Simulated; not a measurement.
# V_Br (site 1) in BaBr2 (Pnma), charge −1, part 2 of 2

How does the lattice of BaBr2 (Pnma) respond to V_Br (site 1) at charge −1, and which states lie at the filling edge? The model is a cell of 72 host atoms with 1 Br taken out.

Plane-wave PAW DFT, PBEsol; relaxation and single points of a defect supercell at fixed charge in a uniform background.

So far: Starting point; Relaxation, PBEsol.

## (3) Single point on the relaxed structure

Level of this step: plane-wave PAW DFT, PBEsol; single point of a charged defect supercell on the structure relaxed with PBEsol; PAW set soft_1.

Defect states can disperse in a cell of this size, so the energy is taken again at a 2×2×2 shifted mesh, on the relaxed structure. This run also reports how far each state near the gap is spread.

The sampling is now a 2×2×2 shifted mesh.

The input, qm1.point/input.yaml:

```yaml
crystal:
  checkpoint: "../qm1.relax.run"
  host: checkpoint
total_charge: -1
basis:
  ecutwfc: 420
  xc_grid: 2
hamiltonian:
  xc: pbesol
  pseudopotentials: { kind: paw, paw: { folder: soft_1 }, xc_functional: pbe }
kpoints:
  mp_grid: { grid: [2, 2, 2], shift: [0.5, 0.5, 0.5] }
scf:
  occupations: { method: fermi_dirac, width: 0.01 }
  max_iter: 60
output:
  forces: true
  eigenvalues: true
  charged_corrections:
    epsilon: [3.83, 3.85, 3.88]
    static_epsilon: [11.3, 10.17, 11.19]
    defect_position: [0.571488, 0.416667, 0.570229]
  eigenstates: { localisation: true }
  populations: true
  band_densities: [{ bands: [v1, v1] }, { bands: [c1, c1] }]
  write_density: true
  write_potential: true
  volumetric_format: npy
checkpoint:
  read: "../qm1.relax.run"
  write: "../qm1.point.run"
  compress: false
  write_wavefunctions: false
  write_every: 100000
```

The run is started by

```bash
dft run input.yaml --threads 8 --pin off --max-ram 15073MiB --backend cpu --events-out ev --progress --plain --runs-dir out
```

Numbers of over 12 decimals in the logs are rounded to 6 here.

The program printed:

```text
[...]
crystal.checkpoint: the structure is that of <dir>, a `relax` run, at its step 6: its result, under pbesol at a charge of -1 e; 71 atoms read, 0 with a starting moment; crystal.structure_sha256 for this input is
[...]
Crystal: 71 atoms, lattice volume = 2357.899 Å³
Basis set: ecut = 420 eV, 46151 PW (Γ), exchange–correlation on 240×200×144 points (8 copies of the dense FFT grid, shifted against one another)
Bands: 356, of which v1, the nominal top of the filled ones, is band 285 counted from 1 (284 counted from 0)
Symmetry: 1 space group operations
[...]
k-points: 4 of 8 (time reversal used)
[...]
Stability of the state it starts from, as read at its close in the unpolarized treatment: not read negative (Ritz values of 1 − χ₀K, real part plus size of imaginary part, from 1.1 to 3.5, by its mixing steps under no symmetry)
[...]
iter 1 solved again at ethr=1.71e-6 eV; its pass at ethr=3.10e-3 eV (dr2=9.76e-3 eV) is discarded
[...]
SCF iter   5: F=-269470.840848 eV  HF=-269470.840848 eV  |F-HF|=3.20e-9  |Δ(HF+E_count)|=   1.35e-7  Δρ=8.72e-7  dr2=4.19e-8  ethr=1.75e-11  ⟨swp⟩=15.0  Hψ=9869  notcnv=0
SCF 1 converged in 5 iterations: F = -269470.840848 eV  dr2 = 4.19e-8
[...]
SCF converged after 5 iterations
Free energy (F): -269470.840848 eV
[...]
Internal energy: -269470.840848 eV  (E = F + TS)
E sigma→0 (E₀):  -269470.840848 eV
Entropy (-TS):   -0.000000 eV (-0.000 meV/atom)
Fermi energy:    8.530051 eV
[...]
--- Forces (eV/Å), atoms counted from 1 ---
  atom   1  Ba     0.00012465    -0.00106271    -0.00169939
  atom   2  Ba     0.00557250     0.00050484    -0.00107730
  [... 3 atoms left out ...]
  atom   6  Br    -0.00341565    -0.00157131     0.00099672
  [... 4 atoms left out ...]
  atom  11  Br     0.00241024    -0.00096717    -0.00186694
  [... 3 atoms left out ...]
  atom  15  Ba     0.00496956     0.00049843    -0.00047919
  [... 2 atoms left out ...]
  atom  18  Br     0.00183800     0.00248221    -0.00385283
  [... 4 atoms left out ...]
  atom  23  Br    -0.00383928     0.00172463     0.00219319
  [... 16 atoms left out ...]
  atom  40  Ba    -0.00863310    -0.00706383     0.00319404
  [... 3 atoms left out ...]
  atom  44  Br     0.01113766    -0.00215111    -0.00339739
  [... 4 atoms left out ...]
  atom  49  Ba    -0.00125945     0.00763699    -0.00293682
  [... 2 atoms left out ...]
  atom  52  Ba     0.00537090     0.00387218    -0.00381119
  [... 3 atoms left out ...]
  atom  56  Br    -0.00258087    -0.00167719     0.00468582
  [... 15 atoms left out ...]
  max |Σ_I F_I| component: 3.46e-5 eV/Å
[...]
F Makov-Payne    = n/a  (the rows are of the electrons' constant alone; dft place-levels tells what screens the charge)
[...]
--- Band table (eV) ---
[...]
[... further k-points left out ...]
--- Löwdin populations: 71 sites ---
  site symbol       q [e]
     0     Ba      8.3888
     1     Ba      8.3859
  [... 3 atoms left out ...]
     5     Br      7.6819
  [... 4 atoms left out ...]
    10     Br      7.6783
  [... 3 atoms left out ...]
    14     Ba      8.4726
  [... 2 atoms left out ...]
    17     Br      7.6820
  [... 4 atoms left out ...]
    22     Br      7.6784
  [... 16 atoms left out ...]
    39     Ba      8.5061
  [... 3 atoms left out ...]
    43     Br      7.6834
  [... 4 atoms left out ...]
    48     Ba      8.4880
  [... 2 atoms left out ...]
    51     Ba      8.5079
  [... 3 atoms left out ...]
    55     Br      7.6836
  [... 15 atoms left out ...]
  spilling = 0.012607 (of n_electrons = 570.000000)
--- Band densities, each state counted as filled ---
  window                                       electrons  max residual (eV)  cut levels
  bands: [v1, v1]                               2.000000             2.2e-9           0
  bands: [c1, c1]                               2.000000             2.1e-4           0
```

Elapsed: 5.2 min, on 8 threads of Arm Neoverse N1, shared host; peak memory 12 GiB.

In the SCF lines HF is the Harris–Foulkes energy and dr2 the Hartree energy of the density residual, in eV; the loop may stop once dr2 is under the threshold and the program's other checks hold. Hψ counts applications of the Hamiltonian.

Under PBEsol at a 2×2×2 shifted mesh the largest force component on this structure is 0.01 eV/Å.

States next to the filling edge at the first k-point, on the run's own zero (eigenstates.tsv). The participation number counts the atoms that a state is spread over, of 71; bands count from 0.

```tsv
spin	band	energy (eV)	occupation	participation	largest share on	share
both	279	4.176	2.00	35.8	Br19	0.08
both	280	4.194	2.00	26.0	Br45	0.12
both	281	4.209	2.00	26.2	Br57	0.10
both	282	4.245	2.00	28.8	Br53	0.10
both	283	4.257	2.00	34.4	Br57	0.07
both	284	8.350	2.00	9.6	Ba52	0.17
both	285	8.713	0.00	55.0	Ba28	0.03
both	286	8.937	0.00	54.3	Ba51	0.04
both	287	9.056	0.00	53.7	Ba13	0.04
both	288	9.070	0.00	51.2	Ba28	0.05
both	289	9.120	0.00	53.9	Ba60	0.03
```

Under PBEsol at the first k-point of a 2×2×2 shifted mesh, the highest filled state is spread over 10 of 71 atoms, and the lowest empty one, 0.36 eV above it, is spread over 55 of 71 atoms.

Löwdin populations of the atoms near the centre, and their excess over far atoms of the same element, which can also hold differences between inequivalent host sites (the log counts sites from 0):

```tsv
atom	distance from the centre (Å)	electrons	excess
Ba52	2.95	8.508	0.119
Ba49	2.96	8.488	0.099
Ba40	2.96	8.506	0.118
Ba15	3.11	8.473	0.084
Br23	3.65	7.678	-0.003
Br11	3.65	7.678	-0.003
Br44	3.73	7.683	0.002
Br56	3.73	7.684	0.002
```

Smooth density of the highest filled band in the ac plane at fractional y = 0.417, through the centre, with atoms of Ba and Br within 0.45 Å of it.

Ten steps, logarithmic in the rise over the least value, from '0' (0.000 Å⁻³) to '9' (0.051 Å⁻³), each cell a mean:
```
00111000000000121111122223688864211210000000
01111000000011011001111111478864201100110000
01110000011111111001122114455532000101110000
00000001122211000001233314555410000001110000
00000001223332100002355554455420000011000000
00000002233444310102567788764322111100000000
00000001234556642423678899987654322100000110
00000001234567864545789999998765433200000111
00000001234578975556899999998876543210100111
00000001134568865556999999999876543210001110
00000000123456634536899999999876543210001110
00000000112333302326789999999876432100001100
00000000001111000025678999999875310000000000
00000000000100000024567889998764111000000000
00000000011222100013456788887642243100100000
00000000001112100012345567776521330122110000
00000000000111000011122345554311311333211000
00000000000111001111111112332100102443221000
00000000000110111111133210111000012333221000
00000000000001112211111120011100012233221000
00100000000001122221123210112211001122211000
00000000000000122222234311233322100011110000
00000000000000122222233322455543100000000000
00000000000000121112222223567654200110000000
```
Columns run along a (16.3 Å), rows up along c (9.8 Å). Atoms in or near the plane, at fractional coordinates: Ba at (0.13, 0.88), Ba at (0.38, 0.62), Br at (0.01, 0.17), Br at (0.26, 0.33), Br at (0.32, 0.93), Br at (0.07, 0.57), Ba at (0.62, 0.86), Ba at (0.87, 0.62), Br at (0.51, 0.17), Br at (0.77, 0.33), Br at (0.82, 0.93).

Smooth density of the lowest empty band in the ac plane at fractional y = 0.417, through the centre, with atoms of Ba and Br within 0.45 Å of it.

Values in units of 1e-3 Å⁻³, 13 rows by 16 columns, each cell a mean:
```
0.8 0.7 3.4 2.4 0.3 0.3 0.2 0.5 1.5 1.2 1.9 0.3 0.3 0.3 0.3 0.6
2.9 2.8 1.8 1.6 0.3 0.3 0.4 0.7 2.9 4.0 1.8 2.3 1.0 0.3 0.2 1.1
3.8 4.7 1.5 0.9 0.5 0.6 1.0 0.5 0.8 1.4 3.7 5.2 3.1 1.2 0.5 1.7
2.6 2.0 0.8 0.6 0.6 1.0 2.5 0.5 1.7 3.2 1.1 2.7 4.7 3.8 1.3 2.5
1.0 0.4 0.3 0.3 0.7 1.2 1.1 1.9 3.8 4.3 1.6 1.2 4.6 4.2 2.3 3.2
0.6 0.3 0.2 0.2 0.3 0.7 1.5 2.2 4.0 4.1 1.9 0.8 1.9 1.4 2.8 2.5
0.3 0.5 1.0 0.2 0.1 0.7 1.8 0.9 2.6 3.0 1.7 0.7 0.5 0.4 2.1 1.3
0.3 1.8 2.7 0.5 0.2 1.0 0.8 0.3 1.0 1.5 1.2 0.7 0.3 0.2 0.7 0.5
0.4 2.4 2.7 0.4 0.7 1.6 0.6 0.1 0.3 0.7 0.8 0.6 0.2 0.2 0.3 0.2
0.3 1.6 1.5 0.2 0.5 1.3 0.7 0.1 0.3 0.6 0.4 0.2 0.2 0.7 0.8 0.1
0.2 0.9 0.9 0.3 0.2 1.0 0.9 0.2 0.5 0.8 0.2 0.1 0.4 1.9 2.1 0.4
0.1 0.6 1.2 0.6 0.2 0.7 0.9 0.1 0.3 0.4 0.1 0.0 0.3 2.2 2.8 0.7
0.2 0.7 2.7 1.5 0.2 0.2 0.4 0.2 0.3 0.2 0.5 0.1 0.1 0.7 1.4 0.6
```
Columns run along a (16.3 Å), rows up along c (9.8 Å). Atoms in or near the plane, at fractional coordinates: Ba at (0.13, 0.88), Ba at (0.38, 0.62), Br at (0.01, 0.17), Br at (0.26, 0.33), Br at (0.32, 0.93), Br at (0.07, 0.57), Ba at (0.62, 0.86), Ba at (0.87, 0.62), Br at (0.51, 0.17), Br at (0.77, 0.33), Br at (0.82, 0.93).

Valence density in the ac plane at fractional y = 0.417, through the centre, with atoms of Ba and Br within 0.45 Å of it. It is the smooth field of the valence electrons, not physical close to the nuclei.

Ten even steps from '0' (-0.1 e/Å³) to '9' (1.3 e/Å³), each cell a mean:
```
01136885211378586310000012344211137858621000
01269889412485067310000125899731148506731000
01388459621378686210000138967952137868621000
01279789511236763110000138856951123676311000
00137886211112221110000126999831111222110000
00112332100011112211000012566311001112211100
11122111000001246642100011122110000125663110
12444211000001489995210011111000001269998311
25888521000012696587311111100000001388569521
48627731000012696697211111100000001389579521
48626731000001379984111011100000001259997311
25888521000111134431100001110000011123542111
12444211111221111110000001110001112111111001
01111111124554210000000000100112355421100000
00010001247887411000000000000113788841100000
11100001268238521000001110000125832862100000
22110001258558411000112211000125854852100011
65421001136776310001246532100013688631100124
78741100112332110012587873100011234311001248
13852100001111100012681384110000111110001268
56841100000000000012684684110000000000001258
77531100000011111111367752100000001111101136
33211110000112221111123321100000011232111112
11112221101246763110111111111100124676311011
```
Columns run along a (16.3 Å), rows up along c (9.8 Å). Atoms in or near the plane, at fractional coordinates: Ba at (0.13, 0.88), Ba at (0.38, 0.62), Br at (0.01, 0.17), Br at (0.26, 0.33), Br at (0.32, 0.93), Br at (0.07, 0.57), Ba at (0.62, 0.86), Ba at (0.87, 0.62), Br at (0.51, 0.17), Br at (0.77, 0.33), Br at (0.82, 0.93).

From the caveats of place-levels on the PBEsol run of this state at a 2×2×2 shifted mesh, each cut to its opening words:

- charge −1: it parts from the run at its places by a charge that spreads by about 1.7 Å along one vector (1.7 Å or more is wide), by its potential at epsilon [3.83, 3.85, [...]
- charge −1: a band-filling correction moves a carrier to the host's band edge, which changes its energy by -0.038 eV
- charge −1: its displacements don't fall off away from the defect: farther atoms stand 0.032 Å off the host's places

## (4) Results

```yaml
charge: −1
total_moment: none, the run has no spin polarisation
energy_gained_in_the_first_finished_relaxation_of_this_state_as_set_up: 0.46 eV, from the randomly displaced start
largest_displacement_from_the_ideal_sites: 0.25 Å
atoms_nearest_to_the_centre: Ba 2.95, Ba 2.96, Ba 2.96, Ba 3.11, Br 3.65, Br 3.65 Å
highest_filled_state_at_the_first_k_point: spread over 10 of 71 atoms
lowest_empty_state_at_the_first_k_point: 0.36 eV above it, spread over 55 of 71 atoms
```

What this shows: At charge −1 the cell relaxes by 0.46 eV from its start (a figure that depends in part on that start) in its first finished relaxation; after the last one (PBEsol) atoms stand up to 0.25 Å from the ideal sites; at the first k-point the highest filled state is spread over 10 of 71 atoms and the lowest empty one lies 0.36 eV above it. place-levels (PBEsol) holds charge −1 at 0 μB (lowest) and 2 μB (0.18 eV over the lowest), and puts (0/−1) at 4.25 eV (with band filling) above the valence top, with a gap of 4.12 eV. The energy fell by 0.457 eV from the randomly displaced start; against the sites as typed, Ba52 ends farthest off, by 0.25 Å, once the mean shift is taken out. Against a neutral run at the same places, place-levels reads the difference in charge as wide (1.72 Å where it is widest against the cell, wide from 1.70 Å); the carrier so read can be that of either run. Under PBEsol at a 2×2×2 shifted mesh, the place-levels run that reads this state adds a band-filling term of -0.04 eV, which it does where it finds carriers beyond a band edge of the host. Keep in mind: PBEsol makes the gap too small and tends to spread out bound carriers; spin–orbit coupling, which can matter with heavy atoms, is left out.

[Logs are printed without paths, hosts, clocks, repeated set-up lines and the standing remarks that a program may print on its own settings, such as how far it seeks lower states.]

[Hosts, paths, dates, database ids (printed as entryN), source tags and the programs' standing remarks are cut or masked in the printed files.]

[A defect's name tells the site on which it was built; relaxed atoms can leave that site.]

[For some hosts the program warned that the k-mesh of the response run may be too coarse for force constants and the static dielectric constant; such warnings are not shown here.]
